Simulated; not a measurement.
# Quasi-harmonic thermodynamics of EuO (Fm-3m)

Aim: the lattice, expansion, heat capacity and bulk modulus of EuO as it warms.

Calculated with an electronic-structure code; DFT PBE+U, scalar-relativistic, plane waves, PAW.

## Step 1: Starting point

The structure is cubic, space group Fm-3m (No. 225). The conventional cell has a = 5.144 Å, b = 5.144 Å, c = 5.144 Å, α = 90.00°, β = 90.00°, γ = 90.00°. Eu has 6 O at 2.57 Å nearest. Nearest to O lie 6 Eu at 2.57 Å. Farther neighbours and most contacts between anions are not listed.

## Step 2: Probe on a coarse mesh

Before spending time, one coarse run tells the gap and the pressure of the starting cell.

Contents of input.yaml:

```yaml
crystal:
  lattice:
    - [0.0, 2.57195, 2.57195]
    - [2.57195, 0.0, 2.57195]
    - [2.57195, 2.57195, 0.0]
  atoms:
    - { symbol: Eu, position: [0.0, 0.0, 0.0], spin: -7.0 }
    - { symbol: O, position: [0.5, 0.5, 0.5] }
kpoints:
  mp_grid: { grid: [6, 6, 6] }
hamiltonian:
  xc: pbe
  hubbard: { sites: [{ species: Eu, l: f, u_eff: 6.0 }] }
scf:
  occupations: { method: gaussian, width: 0.1 }
  lower_state_search: "off"
output:
  forces: true
  stress: true
  eigenvalues: true
  populations: true
magnetization:
  spin_polarized: true
```

The run is started by

```bash
> dft run input.yaml --threads 4 --pin off --max-ram 8192MiB --backend cpu --events-out ev --progress --plain --runs-dir out
```

Numbers of over 12 decimals in the logs are rounded to 6 here.

Output:

```text
Eu: projections on atomic orbitals take those of the free atom [Kr 4d10] 4f7 5s2 5p6 5d0 6s2, of charge +0.00 (hamiltonian.pseudopotentials.projection_atoms); the dataset's partial waves leave at most 1.0e-3 of an orbital's norm unspanned inside its sphere
O: projections on atomic orbitals take those of the free atom [He] 2s2 2p4, of charge +0.00 (hamiltonian.pseudopotentials.projection_atoms); the dataset's partial waves leave at most 1.9e-8 of an orbital's norm unspanned inside its sphere
Engine: dft, aarch64-unknown-linux-gnu
Pseudopotentials: kind: paw
Pseudopotential: Eu, paw, valence charge 17, recommended cutoff 420 eV (normal), Eu.paw
Pseudopotential: O, paw, valence charge 6, recommended cutoff 420 eV (normal), O.paw
Functional definition: PBE
  parameter kappa = 0.804
  parameter beta = 0.066725
  exchange = pbe_x(kappa = kappa, mu = beta*pi^2/3)
  correlation = pbe_c(beta = beta)
Crystal: 2 atoms, lattice volume = 34.027 Å³
Basis set: ecut = 420 eV, 645 PW (Γ), exchange–correlation on 50×50×50 points (8 copies of the dense FFT grid, shifted against one another)
Bands: 19, of which v1, the nominal top of the filled ones, is band 12 counted from 1 (11 counted from 0)
Symmetry: 48 space group operations
Space group: Fm-3m (ITA 225), of the structure as read, at distance tolerance 3.2e-5 Å
Magnetic group: BNS 225.116 (UNI 1618), of the structure as read, at distance tolerance 3.2e-5 Å
k-points: 16 of 216
Non-local potential: Eu, projectors of the file, l = 0: 3, l = 1: 2, l = 2: 2, l = 3: 3
Non-local potential: O, projectors of the file, l = 0: 2, l = 1: 2, l = 2: 1
PAW form: soft (Blöchl's): semilocal exchange-correlation on the pseudo side does not see the compensation charge
PAW one-centre angular grid: Eu, 590 points (default); XC on 64 Gauss nodes
PAW one-centre angular grid: O, 110 points (default); XC on 64 Gauss nodes
Initial density: superposition of atomic densities (chi_scale 0.1, normalization cell)
Starting moments: Σ|m| = 7 μB on 1 of 2 sites
Initial wavefunctions: pseudopotential atomic-orbital guess
Functional: x = pbe(κ = 0.804, μ = 0.219515), c = pbe(β = 0.066725)
SCF iter   1: F=—  HF=-9335.642295 eV  |F-HF|=—  |Δ(HF+E_count)|=         —  Δρ=3.48e-1 (↑2.74e-1 ↓3.48e-1)  dr2=7.13e0  dr2_m=2.91e1  M=-7.000 μB ∫|m|=7.203 μB  β_m=1.00  ethr=3.10e-3  ⟨swp⟩=5.3  Hψ=2460  notcnv=0
preconditioner: auto → none  [insulator: Δε(μ)=1.776 eV  Ē_g=14.883 eV  σ=0.100 eV  W_gap=1.00  n_scr=14 (ndim 8)  ℏωp=29.2 eV  f_vac=0.000  D(μ)=0.00/eV (n_scr^D=0)  ε∞_Penn≈4.8]
SCF iter   2: F=—  HF=-9327.693669 eV  |F-HF|=—  |Δ(HF+E_count)|=    7.95e0  Δρ=5.08e-2 (↑3.19e-2 ↓5.08e-2)  dr2=3.89e-1  dr2_m=3.89e-1  M=-7.000 μB ∫|m|=7.221 μB  β_m=1.00  ethr=3.10e-3  ⟨swp⟩=3.2  Hψ=1754  notcnv=0  defer=31
SCF iter   3: F=—  HF=-9330.753800 eV  |F-HF|=—  |Δ(HF+E_count)|=    3.06e0  Δρ=1.76e-2 (↑1.13e-2 ↓1.76e-2)  dr2=1.50e-1  dr2_m=1.41e-2  M=-7.000 μB ∫|m|=7.201 μB  β_m=1.00  ethr=1.69e-3  ⟨swp⟩=3.0  Hψ=1203  notcnv=0  defer=31
SCF iter   4: F=—  HF=-9333.498203 eV  |F-HF|=—  |Δ(HF+E_count)|=    2.74e0  Δρ=7.97e-3 (↑6.19e-3 ↓7.97e-3)  dr2=1.03e-2  dr2_m=1.05e-2  M=-7.000 μB ∫|m|=7.202 μB  β_m=0.30  ethr=6.53e-4  ⟨swp⟩=2.9  Hψ=1322  notcnv=0  defer=36
Mixer restart at iter 4: flushing history
spin-set hold released at iteration 4 (site moments contracting): the magnetisation degrees of freedom join the quasi-Newton model from the next iteration; the mixer history was flushed
SCF iter   5: F=—  HF=-9335.209694 eV  |F-HF|=—  |Δ(HF+E_count)|=    1.71e0  Δρ=8.25e-3 (↑8.25e-3 ↓4.40e-3)  dr2=1.38e-2  dr2_m=8.75e-3  M=-7.000 μB ∫|m|=7.197 μB  β_m=0.65  ethr=4.48e-5  ⟨swp⟩=2.6  Hψ=1284  notcnv=0  defer=41
SCF iter   6: F=—  HF=-9336.645338 eV  |F-HF|=—  |Δ(HF+E_count)|=    1.44e0  Δρ=3.02e-2 (↑3.52e-3 ↓3.02e-2)  dr2=2.76e-1  dr2_m=6.52e-2  M=-7.000 μB ∫|m|=7.188 μB  β_m=0.47  ethr=4.48e-5  ⟨swp⟩=3.9  Hψ=2085  notcnv=0  defer=54
SCF iter   7: F=—  HF=-9336.550316 eV  |F-HF|=—  |Δ(HF+E_count)|=   9.50e-2  Δρ=3.57e-3 (↑2.87e-3 ↓3.57e-3)  dr2=1.02e-3  dr2_m=2.97e-3  M=-7.000 μB ∫|m|=7.192 μB  β_m=0.59  ethr=4.48e-5  ⟨swp⟩=3.5  Hψ=1510  notcnv=0  defer=48
SCF iter   8: F=—  HF=-9336.554870 eV  |F-HF|=—  |Δ(HF+E_count)|=   4.55e-3  Δρ=2.57e-3 (↑1.97e-3 ↓2.57e-3)  dr2=4.22e-3  dr2_m=6.27e-4  M=-7.000 μB ∫|m|=7.189 μB  β_m=0.59  ethr=4.45e-6  ⟨swp⟩=2.4  Hψ=1209  notcnv=0  defer=41
SCF iter   9: F=—  HF=-9336.554150 eV  |F-HF|=—  |Δ(HF+E_count)|=   7.20e-4  Δρ=7.44e-4 (↑7.44e-4 ↓7.38e-4)  dr2=1.48e-4  dr2_m=1.34e-4  M=-7.000 μB ∫|m|=7.192 μB  β_m=0.59  ethr=4.45e-6  ⟨swp⟩=2.4  Hψ=939  notcnv=0  defer=41
SCF iter  10: F=—  HF=-9336.554169 eV  |F-HF|=—  |Δ(HF+E_count)|=   1.89e-5  Δρ=1.34e-4 (↑1.34e-4 ↓1.02e-4)  dr2=1.25e-6  dr2_m=3.93e-6  M=-7.000 μB ∫|m|=7.192 μB  β_m=0.77  ethr=6.44e-7  ⟨swp⟩=2.3  Hψ=790  notcnv=0  defer=41
SCF iter  11: F=—  HF=-9336.554172 eV  |F-HF|=—  |Δ(HF+E_count)|=   3.03e-6  Δρ=2.01e-5 (↑6.19e-6 ↓2.01e-5)  dr2=1.00e-7  dr2_m=3.41e-8  M=-7.000 μB ∫|m|=7.193 μB  β_m=0.89  ethr=5.42e-9  ⟨swp⟩=2.2  Hψ=965  notcnv=0  defer=43
SCF iter  12: F=-9336.554172 eV  HF=-9336.554172 eV  |F-HF|=1.16e-9  |Δ(HF+E_count)|=   1.15e-8  Δρ=5.73e-6 (↑3.47e-6 ↓5.73e-6)  dr2=2.74e-9  dr2_m=6.11e-9  M=-7.000 μB ∫|m|=7.193 μB  ethr=4.35e-10  ⟨swp⟩=9.1  Hψ=3198  notcnv=0
SCF 1 converged in 12 iterations: F = -9336.554172 eV  dr2 = 2.74e-9
  greatest PAW one-centre occupation: 1.000 electrons in one spin orbital (limit 2), on the Eu atom at site 0 (counted from 0), in its partial waves of l = 0
SCF converged after 12 iterations
Magnetization: -7.0000 μB (8.0000 up, 15.0000 down)
Absolute magnetization: 7.1926 μB (∫|ρ↑−ρ↓|, with the PAW one-centre terms)
Spin contamination: 0.0129 ħ² per cell (⟨S²⟩ above its minimum at these occupations)
Per-site moments (μB) at R_I (Å): [(-6.754505, 1.060929), (0.083218, 1.060929)]
Free energy (F): -9336.554172 eV
Harris-Foulkes:  -9336.554172 eV  (|F-HF|=1.16e-9)
Internal energy: -9336.554074 eV  (E = F + TS)
E sigma→0 (E₀):  -9336.554123 eV
Entropy (-TS):   -0.000098 eV (-0.049 meV/atom)
Fermi energy:    12.824884 eV
--- Per-component energies (eV) ---
  E_band       = 53.802821
  E_kinetic    = 528.067293
  E_local      = -1967.275556  (includes V_loc(G=0)·N_el)
  E_nonlocal   = 526.783060
  E_hartree    = 773.739978
  E_xc         = -252.517834
  E_vxc        = -299.045118  (∫ρ·V_xc dr)
  E_hubbard    = 0.215189  (on-site DFT+U / exact-exchange correction)
  E_vhub       = -20.474226  (the Hubbard potential's part of the band-sum identity)
  E_paw        = -6548.773696  (= ΣΔE_a)
  E_vpaw       = -261.737559  (= ΣTr[D̂ρ^β])
  E_aug_tail   = 0.002409  (compensation charges beyond the density's cutoff)
  E_ewald      = -2396.794917
  E_smearing   = -0.000098  (= −TS)
  E_closure    = -0.000000  (closes the sum)
  Σ components = -9336.554172   (vs F -9336.554172, Δ=0.00e0)
--- Forces (eV/Å), atoms counted from 1 ---
  atom   1  Eu    -0.00000000    -0.00000000     0.00000000
  atom   2  O      0.00000000    -0.00000000     0.00000000
  max |Σ_I F_I| component: 3.09e-29 eV/Å
--- Stress (GPa, compression-positive) ---
        1.766389       0.000000       0.000000
       -0.000000       1.766389       0.000000
        0.000000       0.000000       1.766389
  P = ⅓ Tr σ = 1.7664 GPa (17.664 kbar)
--- Band table (eV; the first three rows and the last of 32) ---
  k-point 0 ↑: bands = [... 8 lower, 14.7261, 16.9170, 16.9170, 16.9170, 19.2843, 19.2843, 21.1109, 22.6361, ... 3 higher]
  k-point 1 ↑: bands = [... 8 lower, 15.9263, 16.6850, 17.4632, 17.4632, 20.0038, 20.0038, 21.7742, 22.5757, ... 3 higher]
  k-point 2 ↑: bands = [... 8 lower, 16.8006, 18.3324, 18.8141, 18.8141, 21.5020, 21.5020, 22.3249, 22.4843, ... 3 higher]
  k-point 15 ↓: bands = [... 8 lower, 11.6710, 11.7478, 11.7645, 11.8347, 11.8577, 11.9051, 12.1075, 14.6914, ... 3 higher]
Occupation matrices written to <dir>
--- Löwdin populations: 2 sites ---
  site symbol       q [e]    m [muB]
     0     Eu     16.4067    -7.0966
     1      O      6.5614     0.1003
  spilling = 0.001384 (of n_electrons = 23.000000)
```

Run time: 0.94 s. Hardware: 4 threads of Arm Neoverse V2, shared host; peak memory 0.31 GiB; 2.9 s of CPU time.

A gap read on the k-mesh alone can miss the band edges.

Numbers from this step:

```yaml
magnetization: -7.000 μB
absolute_magnetization: 7.193 μB
site_moments: -6.755, 0.08322 μB
pressure: 1.766 GPa
volume_per_atom: 17.01 Å³
gap_on_the_k_mesh: 0.2885 eV
gap_by_spin: 3.400, 0.2885 eV
```

Site moment by atom:

```
atom  site moment (μB)
 Eu1             -6.75
  O2              0.08
```

The start is under 1.8 GPa at this level and looks like an insulator or semiconductor on this mesh.

## Step 3: Relaxation

Phonons are second derivatives about a minimum, so cell and atoms are relaxed first, inside the symmetry of the start.

input.yaml, the sections that differ from step 2:

```yaml
crystal:
  lattice:
    - [0.0, 2.57195, 2.57195]
    - [2.57195, 0.0, 2.57195]
    - [2.57195, 2.57195, 0.0]
  atoms:
    - { symbol: Eu, position: [0.0, 0.0, 0.0], spin: -7.43 }
    - { symbol: O, position: [0.5, 0.5, 0.5] }
kpoints:
  mp_grid: { grid: [12, 12, 12] }
scf:
  occupations: { method: gaussian, width: 0.01 }
relax:
  adjacent_minimum: "off"
  f_tol: 0.005
  max_steps: 80
  cell: { stress_tol: 0.05 }
# hamiltonian, output, magnetization: as in step 2
```

Output:

```text
[...]
Crystal: 2 atoms, lattice volume = 34.027 Å³
Basis set: ecut = 420 eV, 645 PW (Γ), exchange–correlation on 50×50×50 points (8 copies of the dense FFT grid, shifted against one another)
Bands: 20, of which v1, the nominal top of the filled ones, is band 12 counted from 1 (11 counted from 0)
Symmetry: 48 space group operations
[...]
k-points: 72 of 1728
[...]
Starting moments: Σ|m| = 7.43 μB on 1 of 2 sites
[...]
SCF iter   1: F=—  HF=-9335.667357 eV  |F-HF|=—  |Δ(HF+E_count)|=         —  Δρ=3.37e-1 (↑2.63e-1 ↓3.37e-1)  dr2=7.16e0  dr2_m=2.68e1  M=-7.000 μB ∫|m|=7.216 μB  β_m=1.00  ethr=3.10e-3  ⟨swp⟩=5.9  Hψ=11813  notcnv=0
[...]
SCF iter  13: F=-9336.555499 eV  HF=-9336.555499 eV  |F-HF|=1.06e-10  |Δ(HF+E_count)|=   6.46e-9  Δρ=1.01e-6 (↑5.66e-7 ↓1.01e-6)  dr2=2.39e-10  dr2_m=1.42e-10  M=-7.000 μB ∫|m|=7.195 μB  ethr=1.14e-11  ⟨swp⟩=2.2  Hψ=8868  notcnv=0
SCF 1 converged in 13 iterations: F = -9336.555499 eV  dr2 = 2.39e-10
[...]
relax step   1: F+E_penalty+E_count = -9336.55549915 eV  Δ(F+E_penalty+E_count) = +0.000e0 eV  max|allowed force component| = 2.044e-29 eV/Å  Δτ_max = 0.0000 Å  P = +1.706 GPa  Ω = 34.027 Å³  (13 SCF iters, dr2 threshold 1.00e-7 eV, accepted)
Crystal: 2 atoms, lattice volume = 35.269 Å³
Basis set: ecut = 420 eV, 701 PW (Γ), exchange–correlation on 50×50×50 points (8 copies of the dense FFT grid, shifted against one another)
[...]
Starting moments: Σ|m| = 7.43 μB on 1 of 2 sites; this step starts from the density that it was given
[...]
iter 1 solved again at ethr=1.79e-5 eV; its pass at ethr=3.10e-3 eV (dr2=4.12e-3 eV) is discarded
[...]
SCF iter   7: F=-9336.552133 eV  HF=-9336.552133 eV  |F-HF|=1.33e-8  |Δ(HF+E_count)|=   1.15e-7  Δρ=1.01e-5 (↑8.60e-6 ↓1.01e-5)  dr2=1.28e-9  dr2_m=2.79e-8  M=-7.000 μB ∫|m|=7.192 μB  ethr=8.42e-11  ⟨swp⟩=5.0  Hψ=10660  notcnv=0
SCF 2 converged in 7 iterations: F = -9336.552133 eV  dr2 = 1.28e-9
relax step   2: F+E_penalty+E_count = -9336.55213288 eV  Δ(F+E_penalty+E_count) = +3.366e-3 eV  max|allowed force component| = 1.315e-29 eV/Å  Δτ_max = 0.0000 Å  P = -1.568 GPa  Ω = 35.269 Å³  energy of the carried Pulay correction = -3.526e-3 eV  (7 SCF iters, dr2 threshold 2.00e-7 eV, accepted)
Crystal: 2 atoms, lattice volume = 34.663 Å³
[...]
SCF iter   6: F=-9336.556926 eV  HF=-9336.556926 eV  |F-HF|=1.21e-8  |Δ(HF+E_count)|=   4.46e-7  Δρ=1.35e-5 (↑1.35e-5 ↓1.17e-5)  dr2=3.29e-9  dr2_m=4.85e-8  M=-7.000 μB ∫|m|=7.194 μB  ethr=8.70e-10  ⟨swp⟩=3.7  Hψ=11829  notcnv=0
the search or the solves at the SCF's close seem to have found levels that the self-consistency loop had missed (the run counts 1). By its estimate they hold under 1e-12 electrons; where the run keeps them, the occupations were computed again with them
SCF 3 converged in 6 iterations: F = -9336.556926 eV  dr2 = 3.29e-9
relax step   3: F+E_penalty+E_count = -9336.55692619 eV  Δ(F+E_penalty+E_count) = -4.793e-3 eV  max|allowed force component| = 4.339e-29 eV/Å  Δτ_max = 0.0000 Å  P = -0.045 GPa  Ω = 34.663 Å³  energy of the carried Pulay correction = -1.822e-3 eV  (6 SCF iters, dr2 threshold 2.00e-7 eV, accepted)
[...]
SCF iter   8: F=-9336.558968 eV  HF=-9336.558968 eV  |F-HF|=3.64e-12  |Δ(HF+E_count)|=  6.31e-10  Δρ=7.63e-8 (↑5.96e-8 ↓7.63e-8)  dr2=5.74e-13  dr2_m=1.27e-12  M=-7.000 μB ∫|m|=7.194 μB  ethr=1.00e-12  ⟨swp⟩=5.9  Hψ=10622  notcnv=0
SCF 4 converged in 8 iterations: F = -9336.558968 eV  dr2 = 5.74e-13
relax step   4: F+E_penalty+E_count = -9336.55896798 eV  Δ(F+E_penalty+E_count) = -2.042e-3 eV  max|allowed force component| = 6.863e-29 eV/Å  Δτ_max = 0.0000 Å  P = +0.036 GPa  Ω = 34.663 Å³  stress off target by 3.59e-2 GPa  SCF on the basis re-selected at this cell (its energy is not comparable with the rows above)  (8 SCF iters)
basis re-selected at this cell: Δ(F+E_penalty+E_count) = -2.042e-3 eV, ΔP = +0.081 GPa vs the last step (what re-selecting the basis moved, of the pressure what is left beyond the Pulay correction that the steps carried, after the strain that the cell walked since its last selection, with what the two solves' SCF thresholds leave and, on support functions, any second-order correction that the steps lacked; it is no m [...]
SCF converged after 8 iterations
Magnetization: -7.0000 μB (8.0000 up, 15.0000 down)
Absolute magnetization: 7.1935 μB (∫|ρ↑−ρ↓|, with the PAW one-centre terms)
[...]
Per-site moments (μB) at R_I (Å): [(-6.763110, 1.067500), (0.083975, 1.067500)]
Free energy (F): -9336.558968 eV
[...]
Internal energy: -9336.558968 eV  (E = F + TS)
E sigma→0 (E₀):  -9336.558968 eV
Fermi energy:    12.545886 eV
[...]
--- Stress (GPa, compression-positive) ---
        0.035850      -0.000000      -0.000000
       -0.000000       0.035850      -0.000000
       -0.000000      -0.000000       0.035850
  P = ⅓ Tr σ = 0.0359 GPa (0.359 kbar)
--- Band table (eV; the first three rows and the last of 144) ---
  k-point 0 ↑: bands = [... 8 lower, 14.3397, 16.6254, 16.6254, 16.6254, 18.9488, 18.9488, 20.8237, 22.3164, ... 4 higher]
  k-point 1 ↑: bands = [... 8 lower, 14.6785, 16.5278, 16.7631, 16.7631, 19.1358, 19.1358, 21.0415, 22.3010, ... 4 higher]
  k-point 2 ↑: bands = [... 8 lower, 15.5284, 16.3930, 17.1612, 17.1612, 19.6482, 19.6482, 21.4733, 22.2569, ... 4 higher]
  k-point 71 ↓: bands = [... 8 lower, 11.3956, 11.3956, 11.4909, 11.4909, 11.5379, 11.5727, 11.6765, 15.7866, ... 4 higher]
Occupation matrices written to <dir>
--- Relaxed structure (3 steps of the walk, 3 accepted, 1 SCFs on fresh bases) ---
  F+E_penalty+E_count = -9336.55896798 eV   max|allowed force component| = 6.863e-29 eV/Å   (the final SCF, on the basis selected at the relaxed cell)
  cell:  # Å, volume = 34.6626 Å³
    - [0, 2.587878, 2.587878]
    - [2.587878, 0, 2.587878]
    - [2.587878, 2.587878, 0]
  atoms:
    - { symbol: Eu, position: [0, 0, 0] }
    - { symbol: O, position: [0.500000, 0.500000, 0.500000] }
--- Löwdin populations: 2 sites ---
  site symbol       q [e]    m [muB]
     0     Eu     16.3971    -7.0973
     1      O      6.5704     0.1010
  spilling = 0.001414 (of n_electrons = 23.000000)
```

The job ended after 7.1 s (4 threads; peak memory 0.44 GiB; 25 s of CPU time).

Relaxation path:

```
step  energy less that of the first step (eV)  largest force component (eV/Å)  pressure (GPa)  volume (Å³)
   1                                   0.0000                          0.0000            1.71        34.03
   2                                   0.0034                          0.0000           -1.57        35.27
   3                                  -0.0014                          0.0000           -0.04        34.66
  4*                                  -0.0035                          0.0000            0.04        34.66
```

Relaxation steps marked * repeat the geometry before them on a plane-wave basis chosen anew for their cell, so energy and pressure can jump there.

The run keeps the 48 symmetry operations that it works with, so distortions that break them were not tested.

```
conventional cell, symmetrised  before  after  change
                         a (Å)   5.144  5.176  +0.6 %
                         b (Å)   5.144  5.176  +0.6 %
                         c (Å)   5.144  5.176  +0.6 %
              volume (Å³/atom)   17.01  17.33  +1.9 %
```

Final coordinates:

```xyz
2
Lattice="0.0000 2.5879 2.5879 2.5879 0.0000 2.5879 2.5879 2.5879 0.0000" Properties=species:S:1:pos:R:3 pbc="T T T"
Eu    0.0000    0.0000    0.0000
O     2.5879    2.5879    2.5879
```

This step gave:

```
absolute magnetization : 7.194 μB
site moments           : -6.763, 0.08397 μB
pressure               : 0.03585 GPa
gap on the k-mesh      : 0.3880 eV
volume per atom        : 17.33 Å³
gap by spin            : 3.427, 0.3880 eV
```

The relaxation ends with a pressure of 0.04 GPa.

## Step 4: Relaxing to small residual forces and stress

The thresholds are tightened for a last relaxation ahead of the phonons, and where mesh or smearing change with them the cell follows.

input.yaml, the sections that differ from step 3:

```yaml
crystal:
  lattice:
    - [0.0, 2.587878361, 2.587878361]
    - [2.587878361, 0.0, 2.587878361]
    - [2.587878361, 2.587878361, 0.0]
  atoms:
    - { symbol: Eu, position: [0.0, 0.0, 0.0], spin: -7.44 }
    - { symbol: O, position: [0.5, 0.5, 0.5] }
relax:
  adjacent_minimum: "off"
  f_tol: 0.001
  max_steps: 60
  cell: { stress_tol: 0.01 }
# kpoints, hamiltonian, scf, output, magnetization: as in step 3
```

Output:

```text
[...]
Crystal: 2 atoms, lattice volume = 34.663 Å³
Basis set: ecut = 420 eV, 645 PW (Γ), exchange–correlation on 50×50×50 points (8 copies of the dense FFT grid, shifted against one another)
Bands: 20, of which v1, the nominal top of the filled ones, is band 12 counted from 1 (11 counted from 0)
Symmetry: 48 space group operations
[...]
cell:  # Å, volume = 34.6764 Å³
    - [0, 2.588222, 2.588222]
    - [2.588222, 0, 2.588222]
    - [2.588222, 2.588222, 0]
  atoms:
    - { symbol: Eu, position: [0, 0, 0] }
    - { symbol: O, position: [0.5, 0.5, 0.5] }
--- Löwdin populations: 2 sites ---
  site symbol       q [e]    m [muB]
     0     Eu     16.3968    -7.0973
     1      O      6.5706     0.1010
  spilling = 0.001415 (of n_electrons = 23.000000)
[key lines of the parts left out:]
SCF converged after 5 iterations
Magnetization: -7.0000 μB (8.0000 up, 15.0000 down)
Free energy (F): -9336.558973 eV
Fermi energy:    12.540007 eV
P = ⅓ Tr σ = 0.0014 GPa (0.014 kbar)
```

The job ended after 6.6 s (4 threads; peak memory 0.43 GiB).

Little changed from the start: no atom moved by 0.005 Å and no cell edge by 0.1 %.

This step gave:

```yaml
site_moments: -6.763, 0.08396 μB
pressure: 0.001429 GPa
gap_on_the_k_mesh: 0.3901 eV
volume_per_atom: 17.34 Å³
gap_by_spin: 3.428, 0.3901 eV
```

The residual pressure is 0.0014 GPa, small enough for phonons.

## Step 5: An input with a fault

This input was changed on purpose, to see how the program answers.

input.yaml, the sections that differ from step 4:

```yaml
crystal:
  lattice:
    - [0.0, 2.5882215639, 2.5882215639]
    - [2.5882215639, 0.0, 2.5882215639]
    - [2.5882215639, 2.5882215639, 0.0]
  atoms:
    - { symbol: Eu, position: [0.0, 0.0, 0.0], spin: -7.44 }
    - { symbol: O, position: [0.5, 0.5, 0.5] }
scf:
  occupations: { method: gaussian, width: 0.01 }
  max_iter: 80
output:
  eigenvalues: true
  populations: true
phonons:
  method: dfpt
  qmesh: [4, 4, 4]
  temperatures: { t_max: 500, t_step: -50 }
  thermal_expansion: {}
# kpoints, hamiltonian, magnetization: as in step 4
# relax: removed
```

Output:

```text
Error: invalid value for `phonons.temperatures.t_step`: must be finite and > 0; got -50 K
```

Wall time 0.02 s (4 threads); peak memory 0.032 GiB.

The input was rejected at the start.

The program's message: “Error: invalid value for `phonons.temperatures.t_step`: must be finite and > 0; got -50 K”

The fault put into the input: a negative temperature step.

(Continued in part 2 of 3.)

[Logs are printed without paths, hosts, clocks, repeated set-up lines and the standing remarks that a program may print on its own settings, such as how far it seeks lower states.]

[Hosts, paths, dates, database ids (printed as entryN), source tags and the programs' standing remarks are cut or masked in the printed files.]

[A step with changed settings may run another functional than the one named; its input shows which.]
